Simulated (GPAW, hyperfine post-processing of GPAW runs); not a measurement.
# LiMnF4: isotropic lines and sites in a paramagnetic 7Li spectrum

Calculated values: DFT, revPBE+U, plane-wave PAW, GPAW setups, collinear spin, scalar-relativistic (GPAW), contact and point-dipole shifts scaled to 330 K with Θ = 0 K (a pure Curie law); spin-only moments, above the ordering temperature.

```xyz
12
Lattice="5.6395 -2.7514 0.0000 5.6395 2.7514 0.0000 -2.0588 0.0000 4.4768" Properties=species:S:1:pos:R:3 pbc="T T T"
Mn    6.3425   -1.3717    4.4668
Mn    7.3721    1.3716    2.2286
F     2.7309   -0.6244    3.6182
F     7.8624   -0.6309    3.5745
F     3.7601    0.6244    1.3796
F     8.8918    0.6310    1.3360
F     1.2441    0.6362    0.8848
F     6.3809    0.6211    0.8320
F     0.2150   -0.6362    3.1237
F     5.3515   -0.6210    3.0702
Li    5.0734   -1.0240    1.1004
Li    4.0439    1.0239    3.3388
```

7Li MAS at 4.7 T (77.8 MHz), 62.5 kHz, 330 K; contact and dipolar shift alone, no orbital or quadrupolar part; lines under 1.5 % of the strongest are left out. Lines of the NMR spectrum (strongest = 100):

```
position (ppm)  intensity
        -666.9         12
         136.7        100
         940.2        8.6
        1743.8        2.5
```

Q: Find the isotropic shifts among the lines and assign them to the Li sites.

Sidebands are spaced by 804 ppm (the spinning rate over the resonance of 77.8 MHz). An isotropic line need not be the tallest: it is the area-weighted centre of its own family of sidebands, and the one that stays put when the rate is changed. Isotropic shifts: 137 ppm for atom 11 and the 1 atom equivalent to it (6 Mn through links of 122° (4) and 136° (2)), reduced anisotropy 963 ppm.

Cost of the run (GPAW, SCF, revPBE+U, spin-polarised, LiMnF4, 12 atoms, k-mesh 4×4×4, cutoff 500 eV): 2.9 min of wall time on 4 MPI ranks of Arm Neoverse V1, shared host.

[Logs are printed without paths, hosts, clocks, repeated set-up lines and the standing remarks that a program may print on its own settings, such as how far it seeks lower states.]

[Hosts, paths, dates, database ids (printed as entryN), source tags and the programs' standing remarks are cut or masked in the printed files.]
